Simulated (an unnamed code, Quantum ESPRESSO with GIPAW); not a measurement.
## How far relaxation moves the shieldings of Cs2ZrF6

Shieldings are sensitive to bond lengths. How much do they change when the atoms of Cs2ZrF6 are relaxed?

Program: Quantum ESPRESSO with GIPAW 8.0dev (patched build). Level of theory: DFT, PBEsol, plane-wave PAW (pslibrary 1.0.0 recipes), relaxation. Results are calculated unless marked as measured.

**1. Set-up**

It takes space group P-3m1 (No. 164, trigonal). The conventional cell has a = 6.410 Å, b = 6.410 Å, c = 5.010 Å, α = 90.00°, β = 90.00°, γ = 120.00°. Nearest to Cs lie 12 F at 3.14 to 3.25 Å. Nearest to Zr lie 6 F at 2.03 Å. Nearest to F lie 1 Zr at 2.03 Å and 4 Cs at 3.14 to 3.25 Å. Farther neighbours and most contacts between anions are not listed.

**2. Relaxing the atoms**

The atoms that the input leaves free are moved downhill until their forces fall under the threshold; the cell stays fixed.

Contents of relax.in:

```
&control
  calculation = 'relax'
  prefix = 'x'
  outdir = './tmp/'
  pseudo_dir = './'
  nstep = 50
  forc_conv_thr = 6.0d-04
  etot_conv_thr = 1.0d-05
/
&system
  ibrav = 0
  nat = 9
  ntyp = 3
  ecutwfc = 50
  ecutrho = 330
  nbnd = 36
/
&electrons
  conv_thr = 1.0d-08
  mixing_beta = 0.7
  electron_maxstep = 100
/
&ions
/
ATOMIC_SPECIES
  Cs 132.905 Cs.pbesol-spnd-kjpaw_psl.1.0.0-gipaw.UPF
  Zr 91.224 Zr.pbesol-spn-kjpaw_psl.1.0.0-gipaw.UPF
  F 18.998 F.pbesol-n-kjpaw_psl.1.0.0-gipaw.UPF
CELL_PARAMETERS angstrom
  6.41000000 0.00000000 0.00000000
  -3.20500000 5.55122284 0.00000000
  0.00000000 0.00000000 5.01000000
ATOMIC_POSITIONS crystal
  Cs 0.66666667 0.33333333 0.30800000
  Cs 0.33333333 0.66666667 0.69200000
  Zr 0.00000000 0.00000000 0.00000000
  F 0.84000000 0.68000000 0.80200000
  F 0.32000000 0.16000000 0.80200000
  F 0.84000000 0.16000000 0.80200000
  F 0.68000000 0.84000000 0.19800000
  F 0.16000000 0.32000000 0.19800000
  F 0.16000000 0.84000000 0.19800000
K_POINTS automatic
  2 2 3 0 0 0
```

The run is started by

```console
$ mpirun -np 4 pw.x -nk 4 -in relax.in > relax.out
```

Output:

```text
using ibrav=0 with symmetry is DISCOURAGED, use correct ibrav instead

     bravais-lattice index     =            0
     lattice parameter (alat)  =      12.1131  a.u.
     unit-cell volume          =    1203.0426 (a.u.)^3
     number of atoms/cell      =            9
     number of atomic types    =            3
     number of electrons       =        72.00
     number of Kohn-Sham states=           36
     kinetic-energy cutoff     =      50.0000  Ry
     charge density cutoff     =     330.0000  Ry
     scf convergence threshold =      1.0E-08
     mixing beta               =       0.7000
     number of iterations used =            8  plain     mixing
     energy convergence thresh.=      1.0E-05
     force convergence thresh. =      6.0E-04
     Exchange-correlation= SLA-PW-PSX-PSC
                           (   1   4  10   8   0   0   0)
     nstep                     =           50

     celldm(1)=  12.113144  celldm(2)=   0.000000  celldm(3)=   0.000000
     celldm(4)=   0.000000  celldm(5)=   0.000000  celldm(6)=   0.000000

     crystal axes: (cart. coord. in units of alat)
               a(1) = (   1.000000   0.000000   0.000000 )
               a(2) = (  -0.500000   0.866025   0.000000 )
               a(3) = (   0.000000   0.000000   0.781591 )

     reciprocal axes: (cart. coord. in units 2 pi/alat)
               b(1) = (  1.000000  0.577350 -0.000000 )
               b(2) = (  0.000000  1.154701  0.000000 )
               b(3) = (  0.000000 -0.000000  1.279441 )

     PseudoPot. # 1 for Cs read from file:
     ./Cs.pbesol-spnd-kjpaw_psl.1.0.0-gipaw.UPF

     PseudoPot. # 2 for Zr read from file:
     ./Zr.pbesol-spn-kjpaw_psl.1.0.0-gipaw.UPF

     PseudoPot. # 3 for F  read from file:
     ./F.pbesol-n-kjpaw_psl.1.0.0-gipaw.UPF

     atomic species   valence    mass     pseudopotential
     Cs                9.00   132.90500     Cs( 1.00)
     Zr               12.00    91.22400     Zr( 1.00)
     F                 7.00    18.99800     F ( 1.00)

     12 Sym. Ops., with inversion, found

   Cartesian axes

     site n.     atom                  positions (alat units)
         1        Cs     tau(   1) = (   0.5000000   0.2886751   0.2407301  )
         2        Cs     tau(   2) = (  -0.0000000   0.5773503   0.5408612  )
         3        Zr     tau(   3) = (   0.0000000   0.0000000   0.0000000  )
         4        F      tau(   4) = (   0.5000000   0.5888973   0.6268362  )
         5        F      tau(   5) = (   0.2400000   0.1385641   0.6268362  )
         6        F      tau(   6) = (   0.7600000   0.1385641   0.6268362  )
         7        F      tau(   7) = (   0.2600000   0.7274613   0.1547551  )
         8        F      tau(   8) = (   0.0000000   0.2771281   0.1547551  )
         9        F      tau(   9) = (  -0.2600000   0.7274613   0.1547551  )

     number of k points=     4
                       cart. coord. in units 2pi/alat
        k(    1) = (   0.0000000   0.0000000   0.0000000), wk =   0.1666667
        k(    2) = (   0.0000000   0.0000000   0.4264804), wk =   0.3333333
        k(    3) = (   0.0000000  -0.5773503   0.0000000), wk =   0.5000000
        k(    4) = (   0.0000000  -0.5773503   0.4264804), wk =   1.0000000

     Dense  grid:   121861 G-vectors     FFT dimensions: (  72,  72,  60)

     Smooth grid:    57535 G-vectors     FFT dimensions: (  60,  60,  45)

     Check: negative core charge=   -0.000002

     Initial potential from superposition of free atoms

     starting charge      71.9200, renormalised to      72.0000
     Starting wfcs are   47 randomized atomic wfcs

     Self-consistent Calculation

     iteration #  1     ecut=    50.00 Ry     beta= 0.70
     Davidson diagonalization with overlap
     ethr =  1.00E-02,  avg # of iterations =  1.0

     total energy              =   -1475.18609532 Ry
     estimated scf accuracy    <       1.35958587 Ry

     iteration #  2     ecut=    50.00 Ry     beta= 0.70
     Davidson diagonalization with overlap
     ethr =  1.89E-03,  avg # of iterations =  5.0

     total energy              =   -1475.31019391 Ry
     estimated scf accuracy    <       2.93435258 Ry

     iteration #  3     ecut=    50.00 Ry     beta= 0.70
     Davidson diagonalization with overlap
     ethr =  1.89E-03,  avg # of iterations =  4.0

     total energy              =   -1475.88927366 Ry
     estimated scf accuracy    <       0.03501943 Ry

     iteration #  4     ecut=    50.00 Ry     beta= 0.70
     Davidson diagonalization with overlap
     ethr =  4.86E-05,  avg # of iterations =  3.5

     total energy              =   -1475.89441119 Ry
     estimated scf accuracy    <       0.00643223 Ry

     iteration #  5     ecut=    50.00 Ry     beta= 0.70
     Davidson diagonalization with overlap
     ethr =  8.93E-06,  avg # of iterations =  4.0

     total energy              =   -1475.89595816 Ry
     estimated scf accuracy    <       0.00045213 Ry

     iteration #  6     ecut=    50.00 Ry     beta= 0.70
     Davidson diagonalization with overlap
     ethr =  6.28E-07,  avg # of iterations =  4.0

     total energy              =   -1475.89605232 Ry
     estimated scf accuracy    <       0.00000539 Ry

     iteration #  7     ecut=    50.00 Ry     beta= 0.70
     Davidson diagonalization with overlap
[...]
End of self-consistent calculation
     [one-electron energies left out]

!    total energy              =   -1475.91415305 Ry
     total all-electron energy =    -39525.380847 Ry
[...]
The total energy is the sum of the following terms:
     one-electron contribution =    -251.06121924 Ry
     hartree contribution      =     165.42612407 Ry
     xc contribution           =    -116.84050667 Ry
     ewald contribution        =    -289.68362260 Ry
     one-center paw contrib.   =    -983.75492860 Ry

     convergence has been achieved in   6 iterations

     Forces acting on atoms (cartesian axes, Ry/au):

[...]
Total force =     0.005645     Total SCF correction =     0.000020
     Energy error            =      6.5E-05 Ry
     Gradient error          =      2.0E-03 Ry/Bohr

     number of scf cycles    =   8
     number of bfgs steps    =   7

     energy             old  =   -1475.9140881861 Ry
     energy             new  =   -1475.9141530525 Ry

     CASE: energy            _new < energy            _old

     new trust radius        =       0.0049834021 bohr
     new conv_thr            =       0.0000000003 Ry

ATOMIC_POSITIONS (crystal)
[...]
XML data file
     NEW-OLD atomic charge density approx. for the potential

     Check: negative core charge=   -0.000002

     Self-consistent Calculation

[...]
Threshold (ethr) on eigenvalues was too large:
     Diagonalizing with lowered threshold

[...]
total energy              =   -1475.91418877 Ry
[...]
End of self-consistent calculation
     [one-electron energies left out]

!    total energy              =   -1475.91418877 Ry
     total all-electron energy =    -39525.380883 Ry
[...]
The total energy is the sum of the following terms:
     one-electron contribution =    -250.37021173 Ry
     hartree contribution      =     165.07256928 Ry
     xc contribution           =    -116.83196014 Ry
     ewald contribution        =    -290.03009751 Ry
     one-center paw contrib.   =    -983.75448866 Ry

     convergence has been achieved in   6 iterations

     Forces acting on atoms (cartesian axes, Ry/au):

[...]
Total force =     0.000318     Total SCF correction =     0.000006
     Energy error            =      3.6E-05 Ry
     Gradient error          =      1.3E-04 Ry/Bohr

     number of scf cycles    =   9
     number of bfgs steps    =   8

     energy             old  =   -1475.9141530525 Ry
     energy             new  =   -1475.9141887714 Ry

     CASE: energy            _new < energy            _old

     new trust radius        =       0.0007109227 bohr
     new conv_thr            =            1.0E-10 Ry

ATOMIC_POSITIONS (crystal)
[...]
XML data file
     NEW-OLD atomic charge density approx. for the potential

     Check: negative core charge=   -0.000002

     Self-consistent Calculation

     iteration #  1     ecut=    50.00 Ry     beta= 0.70
[...]
Threshold (ethr) on eigenvalues was too large:
     Diagonalizing with lowered threshold

     Davidson diagonalization with overlap
     ethr =  2.09E-10,  avg # of iterations =  5.0

     total energy              =   -1475.91418890 Ry
     estimated scf accuracy    <       0.00000029 Ry

     iteration #  2     ecut=    50.00 Ry     beta= 0.70
     Davidson diagonalization with overlap
     ethr =  4.03E-10,  avg # of iterations =  4.0

     total energy              =   -1475.91418896 Ry
     estimated scf accuracy    <       0.00000009 Ry

     iteration #  3     ecut=    50.00 Ry     beta= 0.70
     Davidson diagonalization with overlap
     ethr =  1.29E-10,  avg # of iterations =  4.0

     total energy              =   -1475.91418899 Ry
     estimated scf accuracy    <       0.00000002 Ry

     iteration #  4     ecut=    50.00 Ry     beta= 0.70
     Davidson diagonalization with overlap
     ethr =  2.65E-11,  avg # of iterations =  3.0

     total energy              =   -1475.91418899 Ry
     estimated scf accuracy    <          2.7E-10 Ry

     iteration #  5     ecut=    50.00 Ry     beta= 0.70
     Davidson diagonalization with overlap
     ethr =  3.80E-13,  avg # of iterations =  5.5

     End of self-consistent calculation
     [one-electron energies left out]

!    total energy              =   -1475.91418899 Ry
     total all-electron energy =    -39525.380883 Ry
     estimated scf accuracy    <          5.0E-11 Ry

     The total energy is the sum of the following terms:
     one-electron contribution =    -250.32479506 Ry
     hartree contribution      =     165.04935780 Ry
     xc contribution           =    -116.83151999 Ry
     ewald contribution        =    -290.05276577 Ry
     one-center paw contrib.   =    -983.75446598 Ry

     convergence has been achieved in   5 iterations

     Forces acting on atoms (cartesian axes, Ry/au):

[...]
atom    5 type  3   force =     0.00000660    0.00000381    0.00000017
     atom    6 type  3   force =    -0.00000660    0.00000381    0.00000017
     atom    7 type  3   force =    -0.00000660   -0.00000381   -0.00000017
     atom    8 type  3   force =     0.00000000    0.00000762   -0.00000017
     atom    9 type  3   force =     0.00000660   -0.00000381   -0.00000017

     Total force =     0.000019     Total SCF correction =     0.000022
     SCF correction compared to forces is large: reduce conv_thr to get better values
     Energy error            =      2.2E-07 Ry
     Gradient error          =      7.6E-06 Ry/Bohr

     bfgs converged in  10 scf cycles and   9 bfgs steps
     (criteria: energy <  1.0E-05 Ry, force <  6.0E-04 Ry/Bohr)

     End of BFGS Geometry Optimization

     Final energy             =   -1475.9141889919 Ry

     File ./tmp/x.bfgs deleted, as requested
Begin final coordinates

ATOMIC_POSITIONS (crystal)
[...]
F                0.3036151214        0.1518075607        0.7786627388
F                0.8481924393        0.1518075607        0.7786627388
F                0.6963848786        0.8481924393        0.2213372612
F                0.1518075607        0.3036151214        0.2213372612
F                0.1518075607        0.8481924393        0.2213372612
End final coordinates

     XML data file, charge density, pseudopotentials, collected wavefunctions

   JOB DONE.
```

It took 2.5 min on 4 MPI ranks of Arm Neoverse V1, shared host; peak memory 0.96 GiB.

Relaxation path:

```tsv
step	energy less that of the first step (eV)	largest force (eV/Å)
1	0.0000	0.5864
2	-0.0397	0.5138
3	-0.0781	0.4532
4	-0.1273	0.3797
5	-0.1842	0.2888
6	-0.2343	0.1777
7	-0.2453	0.1006
8	-0.2462	0.0593
9	-0.2467	0.0033
10	-0.2467	0.0002
```

The atoms that moved most (Å):

```tsv
atom	dx	dy	dz	length
F8	0.000	-0.091	0.117	0.148
F4	0.000	0.091	-0.117	0.148
F6	0.079	-0.045	-0.117	0.148
F5	-0.079	-0.045	-0.117	0.148
F9	-0.079	0.045	0.117	0.148
F7	0.079	0.045	0.117	0.148
Cs2	0.000	0.000	0.013	0.013
Cs1	0.000	0.000	-0.013	0.013
```

The relaxed structure:

```cif
data_structure
_symmetry_space_group_name_H-M 'P 1'
_symmetry_Int_Tables_number 1
_cell_length_a 6.4100
_cell_length_b 6.4100
_cell_length_c 5.0100
_cell_angle_alpha 90.000
_cell_angle_beta 90.000
_cell_angle_gamma 120.000
_cell_volume 178.27
loop_
_atom_site_label
_atom_site_type_symbol
_atom_site_fract_x
_atom_site_fract_y
_atom_site_fract_z
_atom_site_occupancy
Cs1 Cs 0.66667 0.33333 0.30543 1
Cs2 Cs 0.33333 0.66667 0.69457 1
Zr3 Zr 0.00000 0.00000 0.00000 1
F4 F 0.84819 0.69638 0.77866 1
F5 F 0.30362 0.15181 0.77866 1
F6 F 0.84819 0.15181 0.77866 1
F7 F 0.69638 0.84819 0.22134 1
F8 F 0.15181 0.30362 0.22134 1
F9 F 0.15181 0.84819 0.22134 1
```

The relaxation ends 27 meV an atom lower, with a largest force of 2.0e-4 eV/Å.

**3. Shieldings on the relaxed structure**

The current that a uniform magnetic field induces gives the shielding at each nucleus.

pw.x and gipaw.x (a patched development version of Quantum ESPRESSO), PBEsol, 55 Ry, mesh 3×3×3.

Contents of nmr.in:

```
&inputgipaw
  job = 'nmr'
  prefix = 'x'
  tmp_dir = './tmp/'
  restart_mode = 'from_scratch'
  verbosity = 'low'
  q_gipaw = 0.01
  spline_ps = .true.
  conv_threshold = 1.0d-11
  use_nmr_macroscopic_shape = .false.
  pawproj(1) = .true.
  pawproj(2) = .true.
  pawproj(3) = .true.
/
```

The run is started by

```console
$ mpirun -np 4 gipaw.x -in nmr.in > nmr.out
```

Output:

```text
[banner, memory and clock lines left out]
[a note of our patched build left out]

     Parallelizing q-star over 1 images

     IMPORTANT: XC functional enforced from input :
     Exchange-correlation= PBESOL
                           (   1   4  10   8   0   0   0)
     Any further DFT definition will be discarded
     Please, verify this is what you really want

     Check: negative core charge=   -0.000002
[...]
projs nearly linearly dependent: l=0  n1,n2= 1, 2  s=  0.99599683
[...]
projs nearly linearly dependent: l=0  n1,n2= 1, 2  s=  0.99376748
[...]
WARNING: some symmetry operations do not permute x, y and z, so the susceptibility and the shape term are
     wrong: all shieldings move alike (in wurtzite BN nosym gave 13 and 6 ppm more at 3 and 6 points an axis).
     Run pw.x with nosym, and raise the mesh until the susceptibility stays

     alpha_pv=     91.2566 eV

     spline_ps is .false., expect some extrapolation errors

     q-space interpolation up to    66.00 Rydberg

     GIPAW job: nmr
[...]
(adopting the Simpson convention for anisotropy and asymmetry)-----------

     Atom  1  Cs  pos: (  0.500000  0.288675  0.238725)  Total sigma:        5627.94
[...]
Cs      1    anisotropy:    -25.88    eta:    0.0000
[...]
Atom  2  Cs  pos: ( -0.000000  0.577350  0.542866)  Total sigma:        5627.94
[...]
Atom  3  Zr  pos: (  0.000000  0.000000  0.000000)  Total sigma:        1751.18
[...]
Zr      3    anisotropy:    -85.24    eta:    0.0000
[...]
Atom  4  F   pos: (  0.500000  0.603087  0.608596)  Total sigma:          94.52
[...]
F       4    anisotropy:    315.04    eta:    0.0034
[...]
Atom  5  F   pos: (  0.227711  0.131469  0.608596)  Total sigma:          94.52
[...]
Atom  6  F   pos: (  0.772289  0.131469  0.608596)  Total sigma:          94.52
[...]
Atom  7  F   pos: (  0.272289  0.734556  0.172995)  Total sigma:          94.52
[...]
Atom  8  F   pos: (  0.000000  0.262938  0.172995)  Total sigma:          94.52
[...]
Atom  9  F   pos: ( -0.272289  0.734556  0.172995)  Total sigma:          94.52
[...]
```

The job ended after 5.2 min (4 MPI ranks; peak memory 0.58 GiB; 21 min of CPU time).

Before and after:

```tsv
site	atom no.	mean bond before (Å)	after (Å)	σ_iso before (ppm)	after (ppm)
Cs	1	3.206	3.226	5621.1	5627.9
Zr	3	2.035	2.018	1730.7	1751.2
F	4	2.972	2.985	80.9	94.5
```

**4. Summary of results**

* σ_iso of Cs: 5628 ppm
* σ_iso of Zr: 1751 ppm
* σ_iso of F: 94.5 ppm

The largest change of shielding is +20.5 ppm, on Zr. The largest move of an atom is 0.148 Å in the cell's frame. Spin-orbit coupling is missing, which matters for Cs; it can also move field gradients at such atoms, by some per cent and up to a factor of two. The scalar-relativistic files are used with non-relativistic response operators, which weighs most on the heavy atoms' own shieldings. This build of gipaw.x prints that it is not audited and that its numbers are no references by themselves. The session's other runs are not shown; 0 of its 12 runs failed.

[Banner, clock, file and message-heading lines were taken out of the pw.x and gipaw.x logs.]

[Logs are printed without paths, hosts, clocks, repeated set-up lines and the standing remarks that a program may print on its own settings, such as how far it seeks lower states.]

[Hosts, paths, dates, database ids (printed as entryN), source tags and the programs' standing remarks are cut or masked in the printed files.]
